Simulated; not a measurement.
# Charge state −1 of Ca_Al in AlN (P6_3mc)

Wanted: the geometry of Ca_Al at charge −1 in AlN (P6_3mc), and the states that it brings. We take a cell of 72 host atoms with 1 Al taken out and 1 Ca put in.

Calculated with an electronic-structure code; plane-wave PAW DFT, r2SCAN; relaxation and single points of a defect supercell at fixed charge in a uniform background.

## 1. The structure

The cell holds 72 atoms: 35 Al, 36 N and 1 Ca. Cell: a = 9.320 Å, b = 9.320 Å, c = 9.956 Å, α = 90.0°, β = 90.0°, γ = 120.0°. It derives from AlN (space group P6_3mc). Nearest the centre at fractional (0.444, 0.556, 0.500): Ca34 at 0.00 Å, N11 at 1.89 Å, N43 at 1.89 Å, N35 at 1.89 Å, N40 at 1.90 Å, Al9 at 3.07 Å, Al13 at 3.07 Å, Al41 at 3.07 Å. The cell carries charge −1.

Structure file:

```xyz
72
Lattice="9.3196 0.0000 0.0000 -4.6598 8.0710 0.0000 0.0000 0.0000 9.9565" Properties=species:S:1:pos:R:3 pbc="T T T"
Al    1.5533    0.8968    2.4852
Al    0.0000    1.7936    4.9743
N     1.5533    0.8968    4.3848
N     0.0000    1.7936    1.8957
Al    1.5533    0.8968    7.4634
Al    0.0000    1.7936    9.9525
N     1.5533    0.8968    9.3631
N     0.0000    1.7936    6.8739
Al    0.0000    3.5871    2.4852
Al   -1.5533    4.4839    4.9743
N     0.0000    3.5871    4.3848
N    -1.5533    4.4839    1.8957
Al    0.0000    3.5871    7.4634
Al   -1.5533    4.4839    9.9525
N     0.0000    3.5871    9.3631
N    -1.5533    4.4839    6.8739
Al   -1.5533    6.2774    2.4852
Al   -3.1065    7.1742    4.9743
N    -1.5533    6.2774    4.3848
N    -3.1065    7.1742    1.8957
Al   -1.5533    6.2774    7.4634
Al   -3.1065    7.1742    9.9525
N    -1.5533    6.2774    9.3631
N    -3.1065    7.1742    6.8739
Al    4.6598    0.8968    2.4852
Al    3.1065    1.7936    4.9743
N     4.6598    0.8968    4.3848
N     3.1065    1.7936    1.8957
Al    4.6598    0.8968    7.4634
Al    3.1065    1.7936    9.9525
N     4.6598    0.8968    9.3631
N     3.1065    1.7936    6.8739
Al    3.1065    3.5871    2.4852
Ca    1.5533    4.4839    4.9743
N     3.1065    3.5871    4.3848
N     1.5533    4.4839    1.8957
Al    3.1065    3.5871    7.4634
Al    1.5533    4.4839    9.9525
N     3.1065    3.5871    9.3631
N     1.5533    4.4839    6.8739
Al    1.5533    6.2774    2.4852
Al    0.0000    7.1742    4.9743
N     1.5533    6.2774    4.3848
N     0.0000    7.1742    1.8957
Al    1.5533    6.2774    7.4634
Al    0.0000    7.1742    9.9525
N     1.5533    6.2774    9.3631
N     0.0000    7.1742    6.8739
Al    7.7663    0.8968    2.4852
Al    6.2130    1.7936    4.9743
N     7.7663    0.8968    4.3848
N     6.2130    1.7936    1.8957
Al    7.7663    0.8968    7.4634
Al    6.2130    1.7936    9.9525
N     7.7663    0.8968    9.3631
N     6.2130    1.7936    6.8739
Al    6.2130    3.5871    2.4852
Al    4.6598    4.4839    4.9743
N     6.2130    3.5871    4.3848
N     4.6598    4.4839    1.8957
Al    6.2130    3.5871    7.4634
Al    4.6598    4.4839    9.9525
N     6.2130    3.5871    9.3631
N     4.6598    4.4839    6.8739
Al    4.6598    6.2774    2.4852
Al    3.1065    7.1742    4.9743
N     4.6598    6.2774    4.3848
N     3.1065    7.1742    1.8957
Al    4.6598    6.2774    7.4634
Al    3.1065    7.1742    9.9525
N     4.6598    6.2774    9.3631
N     3.1065    7.1742    6.8739
```

Screening for the image-charge correction: ε∞ = (4.49, 4.49, 4.72), ε0 = (8.15, 8.15, 9.65), computed on the host (DFPT, PBEsol, on the r2SCAN cell), and a cell off the functional's own equilibrium shifts the ionic part.

The cell's shortest repeat is 9.3 Å.

## 2. Geometry, r2SCAN

Each atom starts 0.05 Å or so off its site in a random direction: a symmetric start keeps its symmetry, and would miss off-centre moves and Jahn–Teller distortions. Forces are taken at one point at (¼, ¼, ¼). The cell holds 1 electron more than the neutral one, with a uniform background that keeps it neutral on the whole.

Contents of qm1.relax/input.yaml:

```yaml
crystal:
  lattice:
    - [3.10652185, 3.0e-08, 0.0]
    - [-1.55326095, 2.69032682, 0.0]
    - [0.0, 0.0, 4.97823886]
  atoms:
    - { symbol: Al, position: [0.66666667, 0.33333333, 0.49920333] }
    - { symbol: Al, position: [0.33333333, 0.66666667, 0.99920333] }
    - { symbol: "N", position: [0.66666667, 0.33333333, 0.88079667] }
    - { symbol: "N", position: [0.33333333, 0.66666667, 0.38079667] }
  supercell: [3, 3, 2]
  defects: [{ substitution: { at: 33, symbol: Ca } }]
total_charge: -1
basis:
  ecutwfc: 500
  xc_grid: 2
hamiltonian:
  xc: r2scan
  pseudopotentials: { kind: paw, paw: { folder: soft_1 } }
kpoints:
  mp_grid: { grid: [1, 1, 1], shift: [0.25, 0.25, 0.25] }
scf:
  occupations: { method: fixed }
  max_iter: 80
output:
  forces: true
  charged_corrections: { epsilon: [4.49, 4.49, 4.72], static_epsilon: [8.15, 8.15, 9.65] }
relax:
  f_tol: 0.02
  max_steps: 80
  random_displacement: { amplitude: 0.05, seed: 9860 }
checkpoint:
  write: "../qm1.relax.run"
  compress: false
  write_wavefunctions: true
  write_every: 100000
```

Command:

```sh
> dft run input.yaml --threads 4 --pin off --max-ram 7536MiB --backend cpu --events-out ev --progress --plain --runs-dir out
```

Numbers of over 12 decimals in the logs are rounded to 6 here.

The program printed:

```text
[... repeated set-up lines and file paths are left out, and long positions are rounded to six places ...]
Engine: dft, x86_64-unknown-linux-gnu
Pseudopotentials: kind: paw
Pseudopotential: Al, paw, valence charge 3, recommended cutoff 500 eV (meta_gga), soft_1/Al.paw
Pseudopotential: N, paw, valence charge 5, recommended cutoff 500 eV (meta_gga), soft_1/N.paw
Pseudopotential: Ca, paw, valence charge 10, recommended cutoff 500 eV (meta_gga), soft_1/Ca.paw
Functional definition: r2SCAN
  parameter k0 = 0.174
  parameter k1 = 0.065
  parameter a1 = 4.9479
  exchange = r2scan_x(k0 = k0, k1 = k1, a1 = a1)
  correlation = r2scan_c
Crystal: 72 atoms, lattice volume = 748.907 Å³
Basis set: ecut = 500 eV, 18913 PW (Γ), exchange–correlation on 144×144×150 points (8 copies of the dense FFT grid, shifted against one another)
Bands: 220, of which v1, the nominal top of the filled ones, is band 148 counted from 1 (147 counted from 0)
Symmetry: 1 space group operations
k-points: 1
Non-local potential: Al, projectors of the file, l = 0: 2, l = 1: 2, l = 2: 1
Non-local potential: N, projectors of the file, l = 0: 2, l = 1: 2, l = 2: 1
Non-local potential: Ca, projectors of the file, l = 0: 3, l = 1: 2, l = 2: 2
PAW form: soft (Blöchl's): semilocal exchange-correlation on the pseudo side does not see the compensation charge
PAW frozen core: Al, regenerated for the run's functional (the file was generated under x = pbe(κ = 0.804, μ = 0.219515), c = pbe(β = 0.066725))
PAW frozen core: N, regenerated for the run's functional (the file was generated under x = pbe(κ = 0.804, μ = 0.219515), c = pbe(β = 0.066725))
PAW frozen core: Ca, regenerated for the run's functional (the file was generated under x = pbe(κ = 0.804, μ = 0.219515), c = pbe(β = 0.066725))
PAW one-centre angular grid: Al, 302 points (default); XC on 160 Gauss nodes
PAW one-centre angular grid: N, 302 points (default); XC on 160 Gauss nodes
PAW one-centre angular grid: Ca, 302 points (default); XC on 160 Gauss nodes
Initial density: superposition of atomic densities (chi_scale 0.1, normalization cell, long waves kept (reshape's long-wave potential 0.28 eV rms))
Initial wavefunctions: pseudopotential atomic-orbital guess
Functional: x = r2scan, c = r2scan; τ floored in thin density (d = 2e-4 eV/Å³)
SCF iter   1: F=—  HF=-34732.129080 eV  |F-HF|=—  |Δ(HF+E_count)|=         —  Δρ=1.33e-1  dr2=1.86e2  dr2_τ=1.95e1  ethr=3.10e-3  ⟨swp⟩=7.0  Hψ=726  notcnv=0  defer=69
preconditioner: auto → Resta (q_TF=auto, 2.337 Å⁻¹)  ε∞=3.3  [insulator: Δε(μ)=5.436 eV  Ē_g=15.067 eV  n_scr=162 (ndim 8)  ℏωp=23.0 eV  f_vac=0.000  ε∞_Penn≈3.3]
SCF iter   2: F=—  HF=-34685.541855 eV  |F-HF|=—  |Δ(HF+E_count)|=    4.66e1  Δρ=4.75e-2  dr2=1.59e1  dr2_τ=3.44e0  ethr=3.10e-3  ⟨swp⟩=7.0  Hψ=400  notcnv=0  defer=68
SCF iter   3: F=—  HF=-34688.104678 eV  |F-HF|=—  |Δ(HF+E_count)|=    2.56e0  Δρ=2.33e-2  dr2=2.82e0  dr2_τ=1.77e-1  ethr=3.10e-3  ⟨swp⟩=3.0  Hψ=380  notcnv=0  defer=70
SCF iter   4: F=—  HF=-34688.346900 eV  |F-HF|=—  |Δ(HF+E_count)|=   2.42e-1  Δρ=4.29e-3  dr2=1.17e-1  dr2_τ=2.61e-2  ethr=9.53e-4  ⟨swp⟩=5.0  Hψ=372  notcnv=0  defer=69
SCF iter   5: F=—  HF=-34688.342472 eV  |F-HF|=—  |Δ(HF+E_count)|=   4.43e-3  Δρ=1.44e-3  dr2=1.43e-2  dr2_τ=2.69e-3  ethr=3.96e-5  ⟨swp⟩=5.0  Hψ=309  notcnv=0  defer=70
SCF iter   6: F=—  HF=-34688.341639 eV  |F-HF|=—  |Δ(HF+E_count)|=   8.33e-4  Δρ=4.03e-4  dr2=9.14e-4  dr2_τ=1.31e-4  ethr=4.82e-6  ⟨swp⟩=2.0  Hψ=377  notcnv=0  defer=70
SCF iter   7: F=—  HF=-34688.341471 eV  |F-HF|=—  |Δ(HF+E_count)|=   1.67e-4  Δρ=9.80e-5  dr2=7.04e-5  dr2_τ=6.05e-6  ethr=3.09e-7  ⟨swp⟩=2.0  Hψ=264  notcnv=0  defer=70
SCF iter   8: F=—  HF=-34688.341488 eV  |F-HF|=—  |Δ(HF+E_count)|=   1.67e-5  Δρ=4.06e-5  dr2=1.19e-5  dr2_τ=1.95e-6  ethr=3.38e-9  ⟨swp⟩=5.0  Hψ=631  notcnv=0
SCF iter   9: F=-34688.341486 eV  HF=-34688.341486 eV  |F-HF|=2.88e-8  |Δ(HF+E_count)|=   1.81e-6  Δρ=6.25e-6  dr2=1.90e-7  dr2_τ=2.95e-8  ethr=3.38e-9  ⟨swp⟩=4.0  Hψ=523  notcnv=0
SCF 1 converged in 9 iterations: F = -34688.341486 eV  dr2 = 1.90e-7
  greatest PAW one-centre occupation: 0.996 electrons in one spin orbital (limit 2), on the Ca atom at site 33 (counted from 0), in its partial waves of l = 0
relax step   1: F+E_penalty+E_count = -34688.34148636 eV  Δ(F+E_penalty+E_count) = +0.000e0 eV  max|allowed force component| = 8.939e0 eV/Å  Δτ_max = 0.0000 Å  (9 SCF iters, dr2 threshold 1.00e-5 eV, accepted)
[... the SCF cycles and remarks between the steps are left out from here to the last step ...]
relax step   2: F+E_penalty+E_count = -34693.91249398 eV  Δ(F+E_penalty+E_count) = -5.571e0 eV  max|allowed force component| = 3.088e0 eV/Å  Δτ_max = 0.1917 Å  (6 SCF iters, dr2 threshold 1.00e-4 eV, accepted)
relax step   3: F+E_penalty+E_count = -34695.30079861 eV  Δ(F+E_penalty+E_count) = -1.388e0 eV  max|allowed force component| = 3.291e-1 eV/Å  Δτ_max = 0.1679 Å  (6 SCF iters, dr2 threshold 1.00e-4 eV, accepted)
relax step   4: F+E_penalty+E_count = -34695.33358809 eV  Δ(F+E_penalty+E_count) = -3.279e-2 eV  max|allowed force component| = 8.692e-2 eV/Å  Δτ_max = 0.0165 Å  (5 SCF iters, dr2 threshold 6.77e-6 eV, accepted)
relax step   5: F+E_penalty+E_count = -34695.33528441 eV  Δ(F+E_penalty+E_count) = -1.696e-3 eV  max|allowed force component| = 2.696e-2 eV/Å  Δτ_max = 0.0046 Å  (5 SCF iters, dr2 threshold 4.72e-7 eV, accepted)
relax step   6: F+E_penalty+E_count = -34695.33538690 eV  Δ(F+E_penalty+E_count) = -1.025e-4 eV  max|allowed force component| = 3.584e-2 eV/Å  Δτ_max = 0.0039 Å  (5 SCF iters, accepted)
relax step   7: F+E_penalty+E_count = -34695.33331812 eV  Δ(F+E_penalty+E_count) = +2.069e-3 eV  max|allowed force component| = 8.613e-2 eV/Å  Δτ_max = 0.0060 Å  (6 SCF iters, rejected (line search))
SCF iter   1: F=—  HF=-34695.336302 eV  |F-HF|=—  |Δ(HF+E_count)|=         —  Δρ=4.23e-4  dr2=1.67e-3  dr2_τ=6.53e-3  ethr=5.70e-6  ⟨swp⟩=5.0  Hψ=429  notcnv=0  defer=70
SCF iter   2: F=—  HF=-34695.336171 eV  |F-HF|=—  |Δ(HF+E_count)|=   1.32e-4  Δρ=2.42e-4  dr2=5.19e-4  dr2_τ=8.33e-6  ethr=5.66e-7  ⟨swp⟩=2.0  Hψ=377  notcnv=0  defer=70
SCF iter   3: F=—  HF=-34695.336037 eV  |F-HF|=—  |Δ(HF+E_count)|=   1.34e-4  Δρ=5.24e-5  dr2=1.37e-5  dr2_τ=3.12e-6  ethr=1.75e-7  ⟨swp⟩=2.0  Hψ=303  notcnv=0  defer=64
SCF iter   4: F=—  HF=-34695.335481 eV  |F-HF|=—  |Δ(HF+E_count)|=   5.55e-4  Δρ=2.15e-5  dr2=2.10e-6  dr2_τ=2.83e-7  ethr=4.63e-9  ⟨swp⟩=2.0  Hψ=303  notcnv=0  defer=64
SCF iter   5: F=—  HF=-34695.335482 eV  |F-HF|=—  |Δ(HF+E_count)|=   9.95e-7  Δρ=5.82e-6  dr2=2.13e-7  dr2_τ=2.46e-8  ethr=7.08e-10  ⟨swp⟩=2.0  Hψ=304  notcnv=0  defer=64
SCF iter   6: F=-34695.335483 eV  HF=-34695.335483 eV  |F-HF|=3.99e-9  |Δ(HF+E_count)|=   2.46e-8  Δρ=1.65e-6  dr2=1.69e-8  dr2_τ=8.42e-10  ethr=3.38e-11  ⟨swp⟩=3.0  Hψ=520  notcnv=0
SCF 8 converged in 6 iterations: F = -34695.335483 eV  dr2 = 1.69e-8
relax step   8: F+E_penalty+E_count = -34695.33548250 eV  Δ(F+E_penalty+E_count) = -9.561e-5 eV  max|allowed force component| = 4.167e-3 eV/Å  Δτ_max = 0.0019 Å  (6 SCF iters, accepted)
NSCF: frozen V_eff on 1 k-points
the band table was solved once a step of the walk had ended and its energy, with any forces and stress, was formed, with the checks that follow a solve (1198 applications of the Hamiltonian). They found nothing against the state; [...]
iter 1 solved again at ethr=5.70e-12 eV; its pass at ethr=3.10e-3 eV (dr2=1.69e-8 eV) is discarded
SCF iter   1: F=—  HF=-34695.335483 eV  |F-HF|=—  |Δ(HF+E_count)|=         —  Δρ=1.65e-6  dr2=1.69e-8  dr2_τ=8.42e-10  ethr=5.70e-12  ⟨swp⟩=1.0  Hψ=610  notcnv=0
SCF iter   2: F=-34695.335483 eV  HF=-34695.335483 eV  |F-HF|=5.82e-11  |Δ(HF+E_count)|=   1.16e-9  Δρ=9.34e-7  dr2=5.09e-9  dr2_τ=2.59e-10  ethr=5.70e-12  ⟨swp⟩=3.0  Hψ=373  notcnv=0
SCF 9 converged in 2 iterations: F = -34695.335483 eV  dr2 = 5.09e-9
NSCF: frozen V_eff on 1 k-points
the band table was solved once a step of the walk had ended and its energy, with any forces and stress, was formed, with the checks that follow a solve (788 applications of the Hamiltonian). They found nothing against the state; [...]
SCF converged after 2 iterations
Free energy (F): -34695.335483 eV
Harris-Foulkes:  -34695.335483 eV  (|F-HF|=5.82e-11)
Internal energy: -34695.335483 eV  (E = F + TS)
E sigma→0 (E₀):  -34695.335483 eV
Fermi energy:    7.616654 eV
--- Per-component energies (eV) ---
  E_band       = 332.433174
  E_kinetic    = 5946.886375
  E_local      = -8335.745531  (includes V_loc(G=0)·N_el)
  E_nonlocal   = 1657.709591
  E_hartree    = 3099.602766
  E_xc         = -3575.101481
  E_vxc        = -4415.199463  (∫ρ·V_xc dr)
  E_paw        = -22179.915736  (= ΣΔE_a)
  E_vpaw       = -957.153832  (= ΣTr[D̂ρ^β])
  E_aug_tail   = 0.000360  (compensation charges beyond the density's cutoff)
  E_vtau       = 236.730104  (kinetic-family band-sum trace: ∫τ·v_τ [+ j·A + Jᵃ·Aᵃ] dr)
  E_ewald      = -11305.383044
  E_core_change = -3.388782  (= ΣΔE_core)
  E_smearing   = -0.000000  (= −TS)
  E_closure    = -0.000000  (closes the sum)
  E_deformation_potential = -17.488288  (in the stress; not in F)
  Σ components = -34695.335483   (vs F -34695.335483, Δ=0.00e0)
--- Forces (eV/Å), atoms counted from 1 ---
  atom   1  Al    -0.00027733    -0.00000909    -0.00047417
  atom   2  Al    -0.00078528    -0.00088789    -0.00092521
  [... 6 atoms left out ...]
  atom   9  Al    -0.00061347    -0.00036524    -0.00148016
  [... 1 atom left out ...]
  atom  11  N     -0.00041632    -0.00018318    -0.00024130
  [... 1 atom left out ...]
  atom  13  Al    -0.00130091    -0.00163499     0.00078730
  [... 20 atoms left out ...]
  atom  34  Ca    -0.00075866     0.00013644     0.00400966
  atom  35  N      0.00141801    -0.00036465    -0.00095151
  [... 1 atom left out ...]
  atom  37  Al     0.00128327    -0.00123465     0.00094609
  [... 2 atoms left out ...]
  atom  40  N      0.00012778     0.00034888     0.00141687
  atom  41  Al     0.00013512    -0.00100008    -0.00029740
  [... 1 atom left out ...]
  atom  43  N      0.00012828     0.00152327    -0.00132346
  [... 1 atom left out ...]
  atom  45  Al    -0.00018694     0.00109372     0.00144494
  [... 27 atoms left out ...]
  max |Σ_I F_I| component: 1.31e-2 eV/Å
--- Charged-cell corrections in eV (Makov–Payne, q = -1.000 e, ε = [8.150, 8.150, 9.650]) ---
  F (periodic)     = -34695.335483  (uncorrected; the corrections below are reported, never added to it)
  E_corr1          = +0.262777  (monopole, q²α_M/2ε̄L, of the cell on which ε is isotropic)
  F Makov-Payne    = -34695.072705  (F + E_corr1; no measured alignment; for a localised charge, not one spread in a band: unchecked)
  no potential alignment in this run, which stands beside a crystal: run the host's input off dft write-host-input, and read the two finished runs by dft place-levels (neither reads a slab, a wire or a sheet, whose cell leaves a vacuum)
--- Band table (eV) ---
  k-point 0: bands = ["-30.9616", "-11.5836", "-11.5799", "-11.5255", [... 212 left out ...] "17.9604", "17.9938", "18.1272", "18.2245"]
--- Relaxed structure (8 steps of the walk, 7 accepted, 0 SCFs on fresh bases) ---
  F+E_penalty+E_count = -34695.33548250 eV   max|allowed force component| = 4.167e-3 eV/Å
  atoms:
    - { symbol: Al, position: [0.222029, 0.111266, 0.250583] }
    - { symbol: Al, position: [0.107135, 0.221385, 0.499076] }
    [... 6 atoms left out ...]
    - { symbol: Al, position: [0.216876, 0.442055, 0.247220] }
    [... 1 atom left out ...]
    - { symbol: N, position: [0.189498, 0.428571, 0.430029] }
    [... 1 atom left out ...]
    - { symbol: Al, position: [0.220756, 0.443978, 0.757033] }
    [... 20 atoms left out ...]
    - { symbol: Ca, position: [0.444401, 0.555323, 0.499141] }
    - { symbol: N, position: [0.571172, 0.428563, 0.430006] }
    [... 1 atom left out ...]
    - { symbol: Al, position: [0.555882, 0.443877, 0.757088] }
    [... 2 atoms left out ...]
    - { symbol: N, position: [0.444335, 0.555449, 0.722239] }
    - { symbol: Al, position: [0.557693, 0.782877, 0.247232] }
    [... 1 atom left out ...]
    - { symbol: N, position: [0.571164, 0.810240, 0.430053] }
    [... 1 atom left out ...]
    - { symbol: Al, position: [0.555787, 0.779023, 0.757020] }
    [... 27 atoms left out ...]
```

Elapsed: 2.3 min, on 4 threads of Intel Xeon Platinum 8259CL at 2.50GHz (Skylake/Cascade Lake), shared host; peak memory 1.7 GiB; 8 min of CPU time.

Step by step:

```tsv
step	energy less that of the first step (eV)	largest force component (eV/Å)
1	0.0000	8.9386
2	-5.5710	3.0879
3	-6.9593	0.3291
4	-6.9921	0.0869
5	-6.9938	0.0270
6	-6.9939	0.0358
7	-6.9918	0.0861
8	-6.9940	0.0042
```

Relaxation step 7 was tried and not accepted.

The atoms that moved most (Å, from the sites as typed, ahead of the random displacement, the mean shift of all atoms taken out):

```tsv
atom	dx	dy	dz	length
N40	0.002	-0.001	0.311	0.311
N11	-0.228	-0.128	-0.110	0.284
N43	-0.003	0.262	-0.110	0.284
N35	0.223	-0.129	-0.110	0.280
N15	-0.033	-0.015	0.059	0.069
N47	-0.003	0.036	0.059	0.069
Al37	0.009	-0.005	0.068	0.069
Al13	-0.008	-0.004	0.067	0.068
```

The largest force component ends at 0.0042 eV/Å, within the tolerance of 0.02 eV/Å. The energy fell by 6.99 eV, counted from the randomly displaced start.

Neighbours of Ca34 at the end:

```tsv
atom	distance (Å)
N35	2.159
N11	2.169
N43	2.169
N40	2.221
N36	3.046
Al33	3.107
Al9	3.109
Al41	3.109
Al26	3.125
Al58	3.125
Al2	3.128
Al66	3.128
Al10	3.132
Al42	3.132
Al37	3.136
Al13	3.139
```

[end of part 1 of 2]

[Logs are printed without paths, hosts, clocks, repeated set-up lines and the standing remarks that a program may print on its own settings, such as how far it seeks lower states.]

[Hosts, paths, dates, database ids (printed as entryN), source tags and the programs' standing remarks are cut or masked in the printed files.]

[A defect's name tells the site on which it was built; relaxed atoms can leave that site.]

[For some hosts the program warned that the k-mesh of the response run may be too coarse for force constants and the static dielectric constant; such warnings are not shown here.]
